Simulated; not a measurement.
## From r2SCAN to G0W0: H6PbCBr3N (Pm)

Wanted: the gap of H6PbCBr3N (Pm) with a many-body correction, and the time that it takes.

Program: an electronic-structure code. Level of theory: r2SCAN, then G0W0 on it, plane waves, PAW. Results are calculated unless marked as measured.

## 1. The starting structure

It takes space group Pm (No. 6, monoclinic). The conventional cell has a = 6.039 Å, b = 6.060 Å, c = 6.128 Å, α = 90.00°, β = 90.07°, γ = 90.00°. Nearest to H lie 1 N at 1.04 Å. Nearest to H lie 1 C at 1.09 Å. Nearest to H lie 1 C at 1.10 Å. Nearest to Pb lie 6 Br at 2.98 to 3.11 Å. Nearest to C lie 3 H at 1.09 to 1.10 Å and 1 N at 1.49 Å. Farther neighbours and most contacts between anions are not listed.

The cell and positions are those that the Materials Project relaxed with its own functionals (PBE, PBE+U or r2SCAN), kept fixed. At the settings of the band run the largest force is still 0.44 eV/Å. Spin-orbit coupling is left out unless a step names it. The default PAW set here is soft_2. Its files were made with PBE.

## 2. The r2SCAN band structure

Levels along a band path and on the mesh show where this functional puts the band edges.

This step: DFT, r2SCAN, plane waves, PAW.

Input file input.yaml:

```yaml
crystal:
  lattice:
    - [6.038531, 0.0, 0.0]
    - [0.0, 6.05968, 0.0]
    - [-0.007679, 0.0, 6.128174]
  atoms:
    - { symbol: H, position: [0.218258, 0.862101, 0.96819] }
    - { symbol: H, position: [0.177786, 0.0, 0.198636] }
    - { symbol: H, position: [0.825095, 0.851944, 0.061619] }
    - { symbol: H, position: [0.869341, 0.0, 0.811715] }
    - { symbol: H, position: [0.825095, 0.148056, 0.061619] }
    - { symbol: H, position: [0.218258, 0.137899, 0.96819] }
    - { symbol: Pb, position: [0.475266, 0.5, 0.477994] }
    - { symbol: C, position: [0.897311, 0.0, 0.98852] }
    - { symbol: Br, position: [0.430028, 0.5, 0.972748] }
    - { symbol: Br, position: [0.434852, 0.0, 0.512708] }
    - { symbol: Br, position: [0.966538, 0.5, 0.440736] }
    - { symbol: "N", position: [0.140606, 0.0, 0.032465] }
kpoints:
  mp_grid: { grid: [4, 4, 4] }
  band_path:
    path:
      - [0.0, 0.0, 0.0]
      - [0.0, 0.5, 0.0]
      - [0.0, 0.5, 0.5]
      - [0.0, 0.0, 0.5]
      - [0.0, 0.0, 0.0]
      - [-0.5, 0.0, 0.5]
      - [-0.5, 0.5, 0.5]
      - [0.0, 0.5, 0.0]
      - [-0.5, 0.5, 0.0]
      - [-0.5, 0.0, 0.0]
      - [0.0, 0.0, 0.0]
    npoints: 10
hamiltonian:
  xc: r2scan
scf:
  occupations: { method: fermi_dirac, width: 0.02 }
  n_extra_bands: 8
output:
  eigenvalues: true
  forces: true
  stress: true
  write_density: true
  write_potential: true
  elf: true
  volumetric_format: npy
```

The run is started by

```
> dft run input.yaml --threads 3 --pin off --max-ram 92160MiB --backend cuda --events-out ev --progress --plain --runs-dir out --devices 1 --max-vram 13GiB  # rebuilt from the run's record
```

Numbers of over 12 decimals in the logs are rounded to 6 here.

The program printed:

```text
scf.n_extra_bands = 8 over 25 filled bands (N_el = 50.0): the run solves 33 bands
GPUs: using 1 of 1 available (devices: 1).
Engine: dft, x86_64-unknown-linux-gnu
Pseudopotentials: kind: paw
Pseudopotential: H, paw, valence charge 1, recommended cutoff 500 eV (meta_gga), H.paw
Pseudopotential: Pb, paw, valence charge 14, recommended cutoff 500 eV (meta_gga), Pb.paw
Pseudopotential: C, paw, valence charge 4, recommended cutoff 500 eV (meta_gga), C.paw
Pseudopotential: Br, paw, valence charge 7, recommended cutoff 500 eV (meta_gga), Br.paw
Pseudopotential: N, paw, valence charge 5, recommended cutoff 500 eV (meta_gga), N.paw
Functional definition: r2SCAN
  parameter k0 = 0.174
  parameter k1 = 0.065
  parameter a1 = 4.9479
  exchange = r2scan_x(k0 = k0, k1 = k1, a1 = a1)
  correlation = r2scan_c
device memory: the entry about to start is reckoned to put 3.8 GiB on a device that reports 58.7 GiB free (of which the cap on the GPU budget leaves the run 13.0 GiB)
GPU FFT provider: cuFFT
GPU libraries: cuBLAS 13.8.2, cuFFT 12.4.0, cuSOLVER 12.3.4
Crystal: 12 atoms, lattice volume = 224.239 Å³
Basis set: ecut = 500 eV, 5671 PW (Γ), exchange–correlation on 180×180×180 points (64 copies of the dense FFT grid, shifted against one another)
Bands: 33, of which v1, the nominal top of the filled ones, is band 25 counted from 1 (24 counted from 0)
Symmetry: 2 space group operations
Space group: Pm (ITA 6), of the structure as read, at distance tolerance 6.1e-5 Å
k-points: 30 of 64 (time reversal used)
Non-local potential: H, projectors of the file, l = 0: 2, l = 1: 1
Non-local potential: Pb, projectors of the file, l = 0: 2, l = 1: 2, l = 2: 2, l = 3: 2
Non-local potential: C, projectors of the file, l = 0: 2, l = 1: 2, l = 2: 1
Non-local potential: Br, projectors of the file, l = 0: 2, l = 1: 2, l = 2: 2
Non-local potential: N, projectors of the file, l = 0: 2, l = 1: 2, l = 2: 1
PAW form: soft (Blöchl's): semilocal exchange-correlation on the pseudo side does not see the compensation charge
PAW frozen core: Pb, regenerated for the run's functional (the file was generated under x = pbe(κ = 0.804, μ = 0.219515), c = pbe(β = 0.066725))
PAW frozen core: C, regenerated for the run's functional (the file was generated under x = pbe(κ = 0.804, μ = 0.219515), c = pbe(β = 0.066725))
PAW frozen core: Br, regenerated for the run's functional (the file was generated under x = pbe(κ = 0.804, μ = 0.219515), c = pbe(β = 0.066725))
PAW frozen core: N, regenerated for the run's functional (the file was generated under x = pbe(κ = 0.804, μ = 0.219515), c = pbe(β = 0.066725))
PAW one-centre angular grid: H, 302 points (default); XC on 160 Gauss nodes
PAW one-centre angular grid: Pb, 590 points (default); XC on 160 Gauss nodes
PAW one-centre angular grid: C, 302 points (default); XC on 239 of its mesh's 2573 points in the sphere
PAW one-centre angular grid: Br, 302 points (default); XC on 160 Gauss nodes
PAW one-centre angular grid: N, 302 points (default); XC on 160 Gauss nodes
Initial density: superposition of atomic densities (neutral atoms: chi_scale 0, normalization atom), corrected by the library's trained network
Initial wavefunctions: pseudopotential atomic-orbital guess
GPU buffer pool allocated for 91125 grid points (all kernels)
GPU transforms: local potential and band sums: pruned to the plane-wave sphere, on 45×45×45
Functional: x = r2scan, c = r2scan; τ floored in thin density (d = 2e-4 eV/Å³)
SCF iter   1: F=—  HF=-21038.543666 eV  |F-HF|=—  |Δ(HF+E_count)|=         —  Δρ=4.00e-3  dr2=4.14e-2  dr2_τ=4.45e-1  ethr=1.77e-3  ⟨swp⟩=9.4  Hψ=5813  notcnv=0  defer=5
preconditioner: auto → Resta (q_TF=auto, 2.125 Å⁻¹)  ε∞=2.5  [insulator: Δε(μ)=2.513 eV  Ē_g=14.132 eV  σ=0.020 eV  W_gap=1.00  n_scr=32 (ndim 8)  ℏωp=17.2 eV  f_vac=0.110  D(μ)=0.00/eV (n_scr^D=0)  ε∞_Penn≈2.5]
SCF iter   2: F=—  HF=-21038.359245 eV  |F-HF|=—  |Δ(HF+E_count)|=   1.84e-1  Δρ=2.05e-3  dr2=9.64e-3  dr2_τ=3.53e-4  ethr=8.28e-5  ⟨swp⟩=3.0  Hψ=2145  notcnv=0  defer=120
SCF iter   3: F=—  HF=-21038.356502 eV  |F-HF|=—  |Δ(HF+E_count)|=   2.74e-3  Δρ=4.77e-4  dr2=5.65e-4  dr2_τ=6.49e-5  ethr=1.93e-5  ⟨swp⟩=2.8  Hψ=1503  notcnv=0  defer=120
SCF iter   4: F=—  HF=-21038.356517 eV  |F-HF|=—  |Δ(HF+E_count)|=   1.41e-5  Δρ=1.37e-4  dr2=5.95e-5  dr2_τ=1.03e-5  ethr=1.13e-6  ⟨swp⟩=2.0  Hψ=1386  notcnv=0  defer=120
SCF iter   5: F=—  HF=-21038.356543 eV  |F-HF|=—  |Δ(HF+E_count)|=   2.62e-5  Δρ=4.01e-5  dr2=4.54e-6  dr2_τ=2.18e-7  ethr=1.19e-7  ⟨swp⟩=2.0  Hψ=1470  notcnv=0  defer=120
SCF iter   6: F=—  HF=-21038.356547 eV  |F-HF|=—  |Δ(HF+E_count)|=   3.88e-6  Δρ=1.47e-5  dr2=5.73e-7  dr2_τ=5.25e-8  ethr=9.08e-9  ⟨swp⟩=2.0  Hψ=1620  notcnv=0  defer=120
SCF iter   7: F=—  HF=-21038.356547 eV  |F-HF|=—  |Δ(HF+E_count)|=   1.65e-7  Δρ=7.08e-6  dr2=1.10e-7  dr2_τ=1.63e-8  ethr=2.00e-10  ⟨swp⟩=18.1  Hψ=9271  notcnv=0
SCF iter   8: F=-21038.356547 eV  HF=-21038.356547 eV  |F-HF|=7.04e-9  |Δ(HF+E_count)|=   1.32e-8  Δρ=1.40e-6  dr2=4.78e-9  dr2_τ=3.09e-10  ethr=2.00e-10  ⟨swp⟩=10.9  Hψ=7303  notcnv=0
SCF 1 converged in 8 iterations: F = -21038.356547 eV  dr2 = 4.78e-9
  greatest PAW one-centre occupation: 0.981 electrons in one spin orbital (limit 2), on the Pb atom at site 6 (counted from 0), in its partial waves of l = 2
device memory: the entry about to start is reckoned to put 2.7 GiB on a device that reports 58.7 GiB free (of which the cap on the GPU budget leaves the run 13.0 GiB)
NSCF: frozen V_eff on 101 k-points
SCF converged after 8 iterations
Free energy (F): -21038.356547 eV
Harris-Foulkes:  -21038.356547 eV  (|F-HF|=7.04e-9)
Internal energy: -21038.356547 eV  (E = F + TS)
E sigma→0 (E₀):  -21038.356547 eV
Fermi energy:    2.545923 eV
--- Per-component energies (eV) ---
  E_band       = -374.304064
  E_kinetic    = 990.597394
  E_local      = -3158.601182  (includes V_loc(G=0)·N_el)
  E_nonlocal   = 642.314356
  E_hartree    = 1112.355077
  E_xc         = -1120.133924
  E_vxc        = -714.037138  (∫ρ·V_xc dr)
  E_paw        = -17474.605776  (= ΣΔE_a)
  E_vpaw       = -400.926588  (= ΣTr[D̂ρ^β])
  E_aug_tail   = -0.002800  (compensation charges beyond the density's cutoff)
  E_vtau       = 41.642195  (kinetic-family band-sum trace: ∫τ·v_τ [+ j·A + Jᵃ·Aᵃ] dr)
  E_ewald      = -2030.716275
  E_core_change = 0.436583  (= ΣΔE_core)
  E_smearing   = -0.000000  (= −TS)
  E_closure    = -0.000000  (closes the sum)
  Σ components = -21038.356547   (vs F -21038.356547, Δ=0.00e0)
--- Forces (eV/Å), atoms counted from 1 ---
  atom   1  H     -0.18726081     0.20733809     0.10317004
  atom   2  H     -0.16353694    -0.00000000    -0.41115073
  atom   3  H      0.14659897     0.18755382    -0.09758515
  atom   4  H      0.12396696     0.00000000     0.31623539
  atom   5  H      0.14659897    -0.18755382    -0.09758515
  atom   6  H     -0.18726081    -0.20733809     0.10317004
  atom   7  Pb     0.00270635     0.00000000     0.04814099
  atom   8  C     -0.15271288     0.00000000    -0.09761836
  atom   9  Br     0.00499465     0.00000000    -0.01685768
  atom  10  Br    -0.00991843    -0.00000000    -0.03456559
  atom  11  Br    -0.03572867    -0.00000000     0.00346539
  atom  12  N      0.31154936    -0.00000000     0.18119100
  max |Σ_I F_I| component: 1.02e-5 eV/Å
--- Stress (GPa, compression-positive) ---
       -1.075138       0.000000       0.014532
        0.000000      -1.251900       0.000000
        0.014536       0.000000      -1.383225
  P = ⅓ Tr σ = -1.2368 GPa (-12.368 kbar)
--- Band table (eV; the first three rows and the last of 30) ---
  k-point 0: bands = [... 21 lower, -0.2631, -0.1562, 0.1412, 0.1621, 5.8154, 6.9494, 7.0518, 7.5115, ... 4 higher]
  k-point 1: bands = [... 21 lower, -0.2960, -0.1306, 0.1365, 0.1542, 5.7443, 6.2714, 6.9531, 7.4616, ... 4 higher]
  k-point 2: bands = [... 21 lower, -0.1513, -0.1041, 0.1310, 0.2352, 4.5083, 6.8841, 7.0155, 7.2103, ... 4 higher]
  k-point 29: bands = [... 21 lower, -0.0635, 0.3655, 0.3668, 1.3199, 3.7785, 3.7974, 4.0092, 7.0501, ... 4 higher]
```

The job ended after 9.7 s (1 × NVIDIA H100 80GB HBM3 (shared by 6 runs) with 3 threads of AMD EPYC 7R13 (Zen 3), shared host; peak memory 1.3 GiB).

The column dr2 measures how far the density is from self-consistency, as an energy; F and HF (Harris–Foulkes) agree once it is small.

This step gave:

* pressure: -1.237 GPa
* filled bands: 25
* gap: 2.452 eV
* valence top at: E
* conduction bottom at: k = (-0.500, 0.450, 0.500)
* least direct gap: 2.459 eV

Over mesh and path the gap is 2.452 eV, from k = (-0.500, 0.500, 0.500) to k = (-0.500, 0.450, 0.500). The least direct gap found is 2.459 eV, at k = (-0.500, 0.500, 0.500). On the 4×4×4 mesh alone the same run gives 2.459 eV, so that mesh misses an edge of r2SCAN: 2.459 − 2.452 = +0.007 eV.

Electronic bands along the path, in eV, zero at the top of the highest nominally filled band:

| point | band 22 | band 23 | band 24 | band 25 | band 26 | band 27 | band 28 | band 29 |
| --- | --- | --- | --- | --- | --- | --- | --- | --- |
| Γ | -1.58 | -1.48 | -1.18 | -1.16 | 4.50 | 5.63 | 5.73 | 6.19 |
| halfway | -1.57 | -1.49 | -1.21 | -1.15 | 4.52 | 5.01 | 5.46 | 6.15 |
| Z | -1.46 | -1.38 | -1.19 | -1.08 | 3.27 | 5.34 | 5.89 | 5.91 |
| halfway | -1.57 | -1.34 | -1.26 | -0.92 | 3.08 | 4.15 | 5.71 | 6.06 |
| D | -1.48 | -1.38 | -1.32 | -0.63 | 2.85 | 2.90 | 5.61 | 6.13 |
| halfway | -1.53 | -1.44 | -1.25 | -0.94 | 2.99 | 4.29 | 5.72 | 6.03 |
| B | -1.47 | -1.42 | -1.19 | -1.08 | 3.19 | 5.56 | 5.70 | 5.89 |
| halfway | -1.62 | -1.45 | -1.18 | -1.17 | 4.42 | 4.95 | 5.63 | 6.14 |
| Γ | -1.58 | -1.48 | -1.18 | -1.16 | 4.50 | 5.63 | 5.73 | 6.19 |
| halfway | -1.63 | -1.34 | -1.26 | -1.07 | 4.07 | 4.82 | 5.35 | 5.45 |
| A | -1.62 | -1.35 | -0.95 | -0.43 | 2.82 | 3.01 | 5.24 | 5.70 |
| halfway | -1.48 | -1.13 | -0.95 | -0.32 | 2.62 | 2.79 | 4.02 | 5.95 |
| E | -1.38 | -0.95 | -0.95 | 0.00 | 2.46 | 2.48 | 2.69 | 5.73 |
| halfway | -1.53 | -1.15 | -1.14 | -0.78 | 2.88 | 3.78 | 4.59 | 6.06 |
| Z | -1.46 | -1.38 | -1.19 | -1.08 | 3.27 | 5.34 | 5.89 | 5.91 |
| halfway | -1.54 | -1.26 | -1.13 | -0.90 | 3.07 | 4.44 | 5.34 | 5.98 |
| C2 | -1.64 | -1.35 | -0.95 | -0.34 | 2.86 | 2.98 | 5.19 | 5.85 |
| halfway | -1.58 | -1.34 | -1.09 | -0.67 | 3.12 | 4.22 | 5.20 | 5.44 |
| Y2 | -1.54 | -1.32 | -1.29 | -0.78 | 3.32 | 4.74 | 5.44 | 5.53 |
| halfway | -1.57 | -1.37 | -1.25 | -1.21 | 4.55 | 4.96 | 5.56 | 5.57 |
| Γ | -1.58 | -1.48 | -1.18 | -1.16 | 4.50 | 5.63 | 5.73 | 6.19 |

Valence density in the ac plane at fractional y = 0.000, with atoms of H and C and Br and N within 0.2 Å of it. It is the smooth field of the valence electrons, not physical close to the nuclei.

Ten even steps from '_' (0.0 e/Å³) to '@' (3.5 e/Å³), each cell a mean:
```
--==++++::________________..--++==
........__________________..--++--
__________________________..==++::
____________________________::::..
__________________________________
____________..::....______________
__________::------::..____________
________..::::..::--..____________
________..::::..::--..____________
__________::--::--::..____________
__________....::::..______________
__________________________________
____....__________________________
__..--==..________________________
..--**++::__________________......
--**@@%%--________________..----::
==%%@@%%--________________..======
```
Columns run along a (6.0 Å), rows up along c (6.1 Å). Atoms in or near the plane, at fractional coordinates: H at (0.18, 0.20), H at (0.87, 0.81), C at (0.90, 0.99), Br at (0.43, 0.51), N at (0.14, 0.03).

ELF in the ac plane at fractional y = 0.000, with atoms of H and C and Br and N within 0.2 Å of it. It is the smooth field of the valence electrons, not physical close to the nuclei.

Values in units of 1e-1, 9 rows by 16 columns, each cell a mean:
```
6.1 5.8 5.7 6.5 4.9 1.8 0.3 0.1 0.0 0.0 0.3 1.8 5.0 6.4 5.7 5.7
4.4 0.8 1.1 1.2 0.6 0.7 1.7 2.6 2.4 0.9 0.2 2.4 8.6 9.9 9.9 9.5
2.4 0.1 0.4 2.4 5.0 7.1 8.0 8.2 7.8 6.3 2.8 0.6 3.0 7.4 8.9 7.8
0.1 0.4 3.3 6.9 8.5 8.5 5.7 4.8 7.4 8.6 7.4 3.7 0.6 0.3 0.8 0.4
0.1 0.7 3.9 7.2 8.6 7.5 2.1 1.1 5.2 8.7 8.1 5.8 1.9 0.1 0.0 0.0
0.1 0.3 1.1 3.1 6.1 8.1 8.3 8.2 8.5 8.1 6.5 3.3 0.6 0.1 0.0 0.0
0.8 5.5 7.8 6.7 3.2 2.3 4.3 5.8 5.6 3.8 1.4 0.2 0.3 0.6 0.4 0.2
3.7 7.7 9.3 9.3 6.9 1.7 0.2 0.4 0.4 0.1 0.2 1.3 3.5 4.9 4.3 2.4
8.4 6.5 2.3 5.4 5.7 2.4 0.4 0.0 0.0 0.1 0.5 2.5 5.2 5.6 3.1 4.2
```
Columns run along a (6.0 Å), rows up along c (6.1 Å). Atoms in or near the plane, at fractional coordinates: H at (0.18, 0.20), H at (0.87, 0.81), C at (0.90, 0.99), Br at (0.43, 0.51), N at (0.14, 0.03).

(Part 1 of 3 ends here.)

[Paths, hosts, dates, memory and timing lines, banners, echoed tables and standing remarks are left out of the program output.]

[Logs are printed without paths, hosts, clocks, repeated set-up lines and the standing remarks that a program may print on its own settings, such as how far it seeks lower states.]

[Runs of the session that timed out or met a known fault of the program may be left out.]

[Cells called generated may have been cut or substituted from an entry of the Crystallography Open Database or the Materials Project.]

[Hosts, paths, dates, database ids (printed as entryN), source tags and the programs' standing remarks are cut or masked in the printed files.]

[Where an RPA ε∞ is given, it is that of the G0W0 mesh and is not shown converged in it. Names of k-points follow the symmetry that the program found, which can be lower than the space group named. Band edges on a path are those of the sampled points; other points can move an edge, and change direct to indirect where valleys lie close.]

[Hybrid gaps are those of their k-mesh and are not shown converged in it.]
